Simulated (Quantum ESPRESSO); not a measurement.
# The (100) face of CsCl-type BaZn (slab Ba2Zn3): surface electronic structure, part 9 of 10

How far below the vacuum do the levels of the (100) face of CsCl-type BaZn (slab Ba2Zn3) lie, and where along the normal do they sit? Spin–orbit coupling is left out of the bands unless a step names it.

Quantum ESPRESSO 7.5; DFT, LDA, plane waves, ultrasoft GBRV pseudopotentials, scalar-relativistic.

So far, work function, upper face (eV): step 7 (planar potential and vacuum level) 4.08; step 11 (n bands 52) 3.83.

### 12. Projected DOS and spectra

projwfc.x splits the states by atom and shell, which the spectra need, since each shell has its own cross section.

projwfc.in reads:

```
&projwfc
  prefix = 'pes'
  outdir = './tmp'
  filpdos = 'pes'
  ngauss = 0
  degauss = 0.01102
  DeltaE = 0.05
  Emin = -28.35
  Emax = 13.65
/
```

On the command line:

```sh
OMP_NUM_THREADS=1 mpirun -n 4 projwfc.x -in projwfc.in > projwfc.out
```

The program printed:

```text
[banner, memory and clock lines left out]
Program PROJWFC v.7.5 starts

          URL

     ./tmp/pes.save/

     IMPORTANT: XC functional enforced from input :
     Exchange-correlation= PZ
                           (   1   1   0   0   0   0   0)
     Any further DFT definition will be discarded
     Please, verify this is what you really want

     negative rho (up, down):  1.811E-01 0.000E+00

     Gaussian broadening (read from input): ngauss,degauss=   0    0.011020

     Calling projwave ....
     one sub-group per band group will be used

     linear algebra parallelized on   4 procs

  Problem Sizes
  natomwfc =           65
  nx       =           33
  nbnd     =           52
  nkstot   =           21
  npwx     =         2587
  nkb      =          104

     Atomic states used for projection
     (read from pseudopotential files):

     state #   1: atom   1 (Zn ), wfc  1 (l=0 m= 1)
     state #   2: atom   1 (Zn ), wfc  2 (l=1 m= 1)
     state #   3: atom   1 (Zn ), wfc  2 (l=1 m= 2)
     state #   4: atom   1 (Zn ), wfc  2 (l=1 m= 3)
     state #   5: atom   1 (Zn ), wfc  3 (l=2 m= 1)
     state #   6: atom   1 (Zn ), wfc  3 (l=2 m= 2)
     state #   7: atom   1 (Zn ), wfc  3 (l=2 m= 3)
     state #   8: atom   1 (Zn ), wfc  3 (l=2 m= 4)
     state #   9: atom   1 (Zn ), wfc  3 (l=2 m= 5)
     state #  10: atom   1 (Zn ), wfc  4 (l=0 m= 1)
     state #  11: atom   1 (Zn ), wfc  5 (l=1 m= 1)
     state #  12: atom   1 (Zn ), wfc  5 (l=1 m= 2)
     state #  13: atom   1 (Zn ), wfc  5 (l=1 m= 3)
     state #  14: atom   2 (Ba ), wfc  1 (l=0 m= 1)
     state #  15: atom   2 (Ba ), wfc  2 (l=1 m= 1)
     state #  16: atom   2 (Ba ), wfc  2 (l=1 m= 2)
     state #  17: atom   2 (Ba ), wfc  2 (l=1 m= 3)
     state #  18: atom   2 (Ba ), wfc  3 (l=2 m= 1)
     state #  19: atom   2 (Ba ), wfc  3 (l=2 m= 2)
     state #  20: atom   2 (Ba ), wfc  3 (l=2 m= 3)
     state #  21: atom   2 (Ba ), wfc  3 (l=2 m= 4)
     state #  22: atom   2 (Ba ), wfc  3 (l=2 m= 5)
     state #  23: atom   2 (Ba ), wfc  4 (l=0 m= 1)
     state #  24: atom   2 (Ba ), wfc  5 (l=1 m= 1)
     state #  25: atom   2 (Ba ), wfc  5 (l=1 m= 2)
     state #  26: atom   2 (Ba ), wfc  5 (l=1 m= 3)
     state #  27: atom   3 (Zn ), wfc  1 (l=0 m= 1)
     state #  28: atom   3 (Zn ), wfc  2 (l=1 m= 1)
     state #  29: atom   3 (Zn ), wfc  2 (l=1 m= 2)
[...]
state #  40: atom   4 (Ba ), wfc  1 (l=0 m= 1)
     state #  41: atom   4 (Ba ), wfc  2 (l=1 m= 1)
     state #  42: atom   4 (Ba ), wfc  2 (l=1 m= 2)
     state #  43: atom   4 (Ba ), wfc  2 (l=1 m= 3)
     state #  44: atom   4 (Ba ), wfc  3 (l=2 m= 1)
     state #  45: atom   4 (Ba ), wfc  3 (l=2 m= 2)
     state #  46: atom   4 (Ba ), wfc  3 (l=2 m= 3)
     state #  47: atom   4 (Ba ), wfc  3 (l=2 m= 4)
     state #  48: atom   4 (Ba ), wfc  3 (l=2 m= 5)
     state #  49: atom   4 (Ba ), wfc  4 (l=0 m= 1)
     state #  50: atom   4 (Ba ), wfc  5 (l=1 m= 1)
     state #  51: atom   4 (Ba ), wfc  5 (l=1 m= 2)
     state #  52: atom   4 (Ba ), wfc  5 (l=1 m= 3)
[...]
state #  58: atom   5 (Zn ), wfc  3 (l=2 m= 2)
     state #  59: atom   5 (Zn ), wfc  3 (l=2 m= 3)
     state #  60: atom   5 (Zn ), wfc  3 (l=2 m= 4)
     state #  61: atom   5 (Zn ), wfc  3 (l=2 m= 5)
     state #  62: atom   5 (Zn ), wfc  4 (l=0 m= 1)
     state #  63: atom   5 (Zn ), wfc  5 (l=1 m= 1)
     state #  64: atom   5 (Zn ), wfc  5 (l=1 m= 2)
     state #  65: atom   5 (Zn ), wfc  5 (l=1 m= 3)

 k =   0.0000000000  0.0000000000  0.0000000000
==== e(   1) =  -123.79434 eV ====
     psi = 0.492*[#   1]+0.492*[#  53]+0.005*[#  24]+0.005*[#  50]+0.003*[#  23]
          +0.003*[#  49]
    |psi|^2 = 1.000
==== e(   2) =  -123.79434 eV ====
     psi = 0.492*[#   1]+0.492*[#  53]+0.005*[#  24]+0.005*[#  50]+0.002*[#  23]
          +0.002*[#  49]
    |psi|^2 = 1.000
==== e(   3) =  -123.50604 eV ====
     psi = 0.978*[#  27]+0.007*[#  24]+0.007*[#  50]+0.003*[#  23]+0.003*[#  49]
          +0.003*[#  36]
    |psi|^2 = 1.000
==== e(   4) =   -78.42588 eV ====
     psi = 0.500*[#   2]+0.500*[#  54]
    |psi|^2 = 1.000
==== e(   5) =   -78.42588 eV ====
     psi = 0.500*[#   2]+0.500*[#  54]
    |psi|^2 = 1.000
==== e(   6) =   -78.41660 eV ====
     psi = 0.250*[#   3]+0.250*[#   4]+0.250*[#  55]+0.250*[#  56]
    |psi|^2 = 1.000
==== e(   7) =   -78.41660 eV ====
     psi = 0.250*[#   3]+0.250*[#   4]+0.250*[#  55]+0.250*[#  56]
    |psi|^2 = 1.000
==== e(   8) =   -78.41659 eV ====
     psi = 0.250*[#   3]+0.250*[#   4]+0.250*[#  55]+0.250*[#  56]
    |psi|^2 = 1.000
==== e(   9) =   -78.41659 eV ====
     psi = 0.250*[#   3]+0.250*[#   4]+0.250*[#  55]+0.250*[#  56]
    |psi|^2 = 1.000
==== e(  10) =   -78.12486 eV ====
     psi = 0.500*[#  29]+0.500*[#  30]
    |psi|^2 = 1.000
==== e(  11) =   -78.12486 eV ====
     psi = 0.500*[#  29]+0.500*[#  30]
    |psi|^2 = 1.000
==== e(  12) =   -78.11791 eV ====
     psi = 0.999*[#  28]
    |psi|^2 = 1.000
==== e(  13) =   -26.80538 eV ====
     psi = 0.466*[#  14]+0.466*[#  40]+0.013*[#  11]+0.013*[#  63]+0.010*[#  23]
          +0.010*[#  49]+0.004*[#  36]+0.004*[#  10]+0.004*[#  24]+0.004*[#  50]
          +0.004*[#  62]
    |psi|^2 = 1.000
==== e(  14) =   -26.78364 eV ====
     psi = 0.434*[#  14]+0.434*[#  40]+0.065*[#  37]+0.013*[#  11]+0.013*[#  63]
          +0.011*[#  24]+0.011*[#  50]+0.008*[#  18]+0.008*[#  44]+0.001*[#  10]
          +0.001*[#  62]
    |psi|^2 = 1.000
==== e(  15) =   -12.19210 eV ====
     psi = 0.461*[#  15]+0.461*[#  41]+0.025*[#  24]+0.025*[#  50]+0.011*[#  36]
          +0.004*[#  10]+0.004*[#  62]+0.002*[#  18]+0.002*[#  44]+0.001*[#  11]
          +0.001*[#  23]+0.001*[#  49]+0.001*[#  63]
    |psi|^2 = 1.000
==== e(  16) =   -11.87399 eV ====
     psi = 0.480*[#  15]+0.480*[#  41]+0.008*[#  10]+0.008*[#  62]+0.006*[#  23]
          +0.006*[#  49]+0.004*[#  37]+0.003*[#  18]+0.003*[#  44]
    |psi|^2 = 1.000
[...]
psi = 0.234*[#  16]+0.234*[#  17]+0.234*[#  42]+0.234*[#  43]+0.014*[#  25]
          +0.014*[#  26]+0.014*[#  51]+0.014*[#  52]+0.002*[#  38]+0.002*[#  39]

[...]
psi = 0.234*[#  16]+0.234*[#  17]+0.234*[#  42]+0.234*[#  43]+0.014*[#  25]
          +0.014*[#  26]+0.014*[#  51]+0.014*[#  52]+0.002*[#  38]+0.002*[#  39]

[...]
psi = 0.234*[#  16]+0.234*[#  17]+0.234*[#  42]+0.234*[#  43]+0.015*[#  25]
          +0.015*[#  26]+0.015*[#  51]+0.015*[#  52]
[...]
psi = 0.234*[#  16]+0.234*[#  17]+0.234*[#  42]+0.234*[#  43]+0.015*[#  25]
          +0.015*[#  26]+0.015*[#  51]+0.015*[#  52]
[...]
psi = 0.498*[#   8]+0.498*[#  60]+0.001*[#  21]+0.001*[#  47]
[...]
+0.005*[#   7]+0.005*[#  58]+0.005*[#  59]+0.002*[#  31]
[...]
+0.005*[#   7]+0.005*[#  58]+0.005*[#  59]
[...]
+0.005*[#   6]+0.005*[#   7]+0.005*[#  58]+0.005*[#  59]
[...]
+0.012*[#   7]+0.012*[#  58]+0.012*[#  59]
[...]
+0.020*[#  57]+0.001*[#   8]+0.001*[#  60]
[...]
psi = 0.997*[#  35]
[...]
+0.002*[#  42]+0.002*[#  43]+0.001*[#   1]+0.001*[#  53]
[...]
+0.003*[#  42]+0.003*[#  43]
[...]
+0.001*[#  64]+0.001*[#  65]
[...]
+0.002*[#  36]+0.001*[#  23]+0.001*[#  49]
[...]
+0.001*[#  25]+0.001*[#  26]+0.001*[#  51]+0.001*[#  52]
[...]
+0.006*[#  64]+0.006*[#  65]
[...]
+0.002*[#  26]+0.002*[#  51]+0.002*[#  52]
[...]
+0.027*[#  45]+0.027*[#  46]
[...]
+0.002*[#  51]+0.002*[#  52]
[...]
+0.001*[#  32]+0.001*[#  33]
[...]
k =   0.0000000000  0.3000000000  0.0000000000
[...]
psi = 0.999*[#  28]
[...]
+0.015*[#   7]+0.015*[#  58]+0.015*[#  59]+0.002*[#  31]
[...]
psi = 0.995*[#  35]
[...]
+0.002*[#  45]+0.002*[#  46]+0.001*[#  15]+0.001*[#  41]
[...]
+0.004*[#  15]+0.004*[#  41]+0.001*[#   1]+0.001*[#  53]
[...]
k =   0.0000000000  0.4000000000  0.0000000000
[...]
psi = 0.999*[#  28]
[...]
psi = 0.994*[#  35]
[...]
k =   0.0000000000 -0.5000000000  0.0000000000
[...]
psi = 0.999*[#  28]
[...]
psi = 0.498*[#   9]+0.498*[#  61]+0.002*[#  35]
[...]
psi = 0.993*[#  35]
[...]
k =   0.1000000000  0.1000000000  0.0000000000
[...]
psi = 0.999*[#  28]
[...]
psi = 0.994*[#  34]+0.002*[#  21]+0.002*[#  47]
[...]
k =   0.1000000000  0.2000000000  0.0000000000
[...]
psi = 0.500*[#  29]+0.500*[#  30]
[...]
psi = 0.500*[#  29]+0.500*[#  30]
[...]
psi = 0.999*[#  28]
[...]
psi = 0.497*[#  32]+0.497*[#  33]
[...]
psi = 0.809*[#  35]+0.164*[#  31]+0.022*[#  34]
[...]
+0.001*[#  18]+0.001*[#  44]
[...]
psi = 0.498*[#  32]+0.498*[#  33]
[...]
psi = 0.179*[#  36]+0.155*[#  10]+0.155*[#  62]+0.1
[... cut ...]
  11]+0.061*[#  63]
[...]
+0.001*[#  25]+0.001*[#  26]+0.001*[#  51]+0.001*[#  52]
[...]
+0.001*[#  15]+0.001*[#  41]
[...]
+0.001*[#  42]+0.001*[#  43]
[...]
+0.002*[#  23]+0.002*[#  49]+0.001*[#  32]+0.001*[#  33]
[...]
k =   0.2000000000 -0.5000000000  0.0000000000
[...]
psi = 0.500*[#   2]+0.500*[#  54]
[...]
psi = 0.500*[#   2]+0.500*[#  54]
[...]
psi = 0.250*[#   3]+0.250*[#   4]+0.250*[#  55]+0.250*[#  56]
[...]
psi = 0.250*[#   3]+0.250*[#   4]+0.250*[#  55]+0.250*[#  56]
[...]
psi = 0.250*[#   3]+0.250*[#   4]+0.250*[#  55]+0.250*[#  56]
[...]
psi = 0.499*[#  29]+0.499*[#  30]
[...]
psi = 0.500*[#  29]+0.500*[#  30]
[...]
psi = 0.999*[#  28]
[...]
+0.002*[#  51]+0.002*[#  52]+0.001*[#  22]+0.001*[#  48]
[...]
+0.001*[#  24]+0.001*[#  50]
[...]
+0.002*[#  18]+0.002*[#  42]+0.002*[#  43]+0.002*[#  44]
[...]
+0.007*[#  61]+0.002*[#  35]
[...]
+0.009*[#  61]
[...]
+0.088*[#  59]+0.080*[#   8]+0.080*[#  60]+0.003*[#  31]
[...]
+0.004*[#  59]
[...]
+0.004*[#  59]+0.001*[#  32]+0.001*[#  33]
[...]
+0.122*[#  57]+0.054*[#   8]+0.054*[#  60]+0.001*[#  31]
[...]
+0.134*[#  57]+0.066*[#   8]+0.066*[#  60]
[...]
psi = 0.353*[#   8]+0.353*[#  60]+0.145*[#   5]+0.145*[#  57]
[...]
psi = 0.991*[#  35]
[...]
psi = 0.495*[#  32]+0.495*[#  33]+0.001*[#   9]+0.001*[#  61]
[...]
psi = 0.497*[#  32]+0.497*[#  33]+0.001*[#  22]+0.001*[#  48]
[...]
psi = 0.543*[#  31]+0.448*[#  34]+0.002*[#   5]+0.002*[#  57]
[...]
psi = 0.547*[#  34]+0.446*[#  31]+0.002*[#   5]+0.002*[#  57]
[...]
+0.003*[#  11]+0.003*[#  63]+0.003*[#  34]
[...]
+0.002*[#  43]+0.002*[#  38]+0.002*[#  39]+0.002*[#  31]
[...]
+0.006*[#  43]
[...]
+0.002*[#  17]+0.002*[#  42]+0.002*[#  43]
[...]
+0.002*[#  49]+0.001*[#  18]+0.001*[#  44]
[...]
+0.004*[#  17]+0.004*[#  42]+0.004*[#  43]
[...]
+0.005*[#  36]+0.001*[#  31]
[...]
+0.002*[#  17]+0.002*[#  42]+0.002*[#  43]
[...]
+0.002*[#  42]+0.002*[#  43]
[...]
+0.001*[#   1]+0.001*[#  53]
[...]
+0.001*[#  43]
[...]
==== e(  48) =     4.36118 eV ====
     psi = 0.263*[#  11]+0.263*[#  63]+0.118*[#  38]+0.118*[#  39]+0.109*[#  36]
[...]
|psi|^2 = 0.967
==== e(  49) =     4.62066 eV ====
     psi = 0.237*[#  37]+0.095*[#  12]+0.095*[#  13]+0.095*[#  64]+0.095*[#  65]
[...]
+0.004*[#  17]+0.004*[#  42]+0.004*[#  43]
    |psi|^2 = 0.970
==== e(  50) =     5.18708 eV ====
     psi = 0.113*[#  19]+0.113*[#  20]+0.113*[#  45]+0.113*[#  46]+0.095*[#  24]
          +0.095*[#  50]+0.048*[#  12]+0.048*[#  13]+0.048*[#  64]+0.048*[#  65]
          +0.017*[#  21]+0.017*[#  47]+0.017*[#  23]+0.017*[#  49]+0.012*[#  18]
          +0.012*[#  44]+0.003*[#  35]+0.002*[#  38]+0.002*[#  39]
    |psi|^2 = 0.940
==== e(  51) =     5.19004 eV ====
     psi = 0.171*[#  19]+0.171*[#  20]+0.171*[#  45]+0.171*[#  46]+0.059*[#  18]
          +0.059*[#  44]+0.025*[#  24]+0.025*[#  50]+0.022*[#  23]+0.022*[#  49]
          +0.004*[#  12]+0.004*[#  13]+0.004*[#  64]+0.004*[#  65]+0.003*[#  21]
          +0.003*[#  47]
    |psi|^2 = 0.923
==== e(  52) =     6.14701 eV ====
     psi = 0.163*[#  22]+0.163*[#  48]+0.131*[#  11]+0.131*[#  63]+0.032*[#  10]
          +0.032*[#  62]+0.028*[#  12]+0.028*[#  13]+0.028*[#  64]+0.028*[#  65]
          +0.022*[#  19]+0.022*[#  20]+0.022*[#  45]+0.022*[#  46]+0.018*[#  25]
          +0.018*[#  26]+0.018*[#  51]+0.018*[#  52]+0.001*[#  32]+0.001*[#  33]
          +0.001*[#  37]
    |psi|^2 = 0.928

 k =   0.3000000000  0.3000000000  0.0000000000
==== e(   1) =  -123.79435 eV ====
     psi = 0.494*[#   1]+0.494*[#  53]+0.001*[#  25]+0.001*[#  26]+0.001*[#  51]
          +0.001*[#  52]
    |psi|^2 = 1.000
==== e(   2) =  -123.79435 eV ====
     psi = 0.495*[#   1]+0.495*[#  53]+0.001*[#  25]+0.001*[#  26]+0.001*[#  51]
          +0.001*[#  52]
    |psi|^2 = 1.000
==== e(   3) =  -123.50605 eV ====
     psi = 0.984*[#  27]+0.002*[#  25]+0.002*[#  26]+0.002*[#  36]+0.002*[#  51]
          +0.002*[#  52]+0.001*[#  22]+0.001*[#  24]+0.001*[#  48]+0.001*[#  50]

    |psi|^2 = 1.000
==== e(   4) =   -78.42588 eV
```

The job ended after 2 s (4 MPI ranks of Intel Xeon 6975P-C (Granite Rapids), shared host; 7.3 s of CPU time).

Numbers from this step:

* share of occupied states in no projected shell: 0.0011 of the occupied states in the window
* DOS at the Fermi level: 5.048 states/eV/cell

The DOS has structure finer than the step of the table below, so its rows give means over 1 eV, whole bins alone (the curve runs from -30.0 to 3.53 eV). Peaks (eV: height): total -28.4: 13.9, -13.5: 17.9, -7.2: 67.2, 2.1: 8.67; Zn 3d -7.2: 66.9; Ba 5d 0.4: 2.88, 0.9: 2.71, 1.7: 3.7, 2.1: 4.18; Zn 4p -0.2: 2.61, 0.4: 3.11, 0.9: 1.94, 2.1: 3.47; Zn 4s -3.6: 3.95, 2.2: 0.504.

Table of DOS by E, zero at the Fermi level; means over each step; 7 of 9 lines; values in states/eV/cell:

```tsv
E (eV)	total	Zn 3d	Ba 5d	Zn 4p	Zn 4s	Ba 6p	Ba 6s
-29	0.857	1.1e-4	0.00865	0.0432	8.8e-4	0.0462	0.0172
-28	3.14	4.5e-4	0.0333	0.142	0.00203	0.164	0.0806
-27	0	0	0	0	0	0	0
-26	0	0	0	0	0	0	0
-25	0	0	0	0	0	0	0
-24	0	0	0	0	0	0	0
-23	0	0	0	0	0	0	0
-22	0	0	0	0	0	0	0
-21	0	0	0	0	0	0	0
-20	0	0	0	0	0	0	0
-19	0	0	0	0	0	0	0
-18	0	0	0	0	0	0	0
-17	0	0	0	0	0	0	0
-16	0	0	0	0	0	0	0
-15	0	0	0	0	0	0	0
-14	7.73	0.0104	0.0752	0.251	0.0379	0.107	0.0350
-13	4.27	0.00617	0.0291	0.0485	0.00653	0.142	0.0147
-12	0	0	0	0	0	0	0
-11	0	0	0	0	0	0	0
-10	0	0	0	0	0	0	0
-9	0	0	0	0	0	0	0
-8	0.257	0.257	4.2e-4	5.1e-5	2.4e-5	1.8e-4	6.8e-5
-7	29.7	29.6	0.0568	0.00620	0.00282	0.0281	0.00908
-6	0.00400	0.00395	8.7e-6	0	1.4e-5	5.7e-6	1.6e-5
-5	0.401	3.0e-4	0.00229	0.0206	0.174	0.0583	0.146
-4	2.91	0.00891	0.426	0.147	1.37	0.725	0.232
-3	2.58	0.00733	0.604	0.112	1.40	0.428	0.0220
-2	0.149	1.1e-4	0.0268	0.0234	0.0879	0.00118	0.00904
-1	1.41	0.00345	0.483	0.614	0.0482	0.0860	0.165
0	5.23	0.0150	2.18	2.28	0.171	0.315	0.205
1	4.29	0.0107	2.04	1.62	0.214	0.292	0.0504
2	7.04	0.0116	3.45	2.70	0.431	0.197	0.123
3	4.52	0.00912	2.17	1.72	0.162	0.208	0.0686
```

Side by side:

```tsv
quantity	this run	base run	difference
DOS at the Fermi level (states/eV/cell)	5.0485	4.6397	0.409
```

[end of part 9 of 10]

[Logs are printed without paths, hosts, clocks, repeated set-up lines and the standing remarks that a program may print on its own settings, such as how far it seeks lower states.]

[Hosts, paths, dates, database ids (printed as entryN), source tags and the programs' standing remarks are cut or masked in the printed files.]

[Maps of the electrostatic potential energy from the unnamed code leave out the sawtooth potential of an applied field or a dipole correction, so their vacuum need not be flat; work functions include it.]
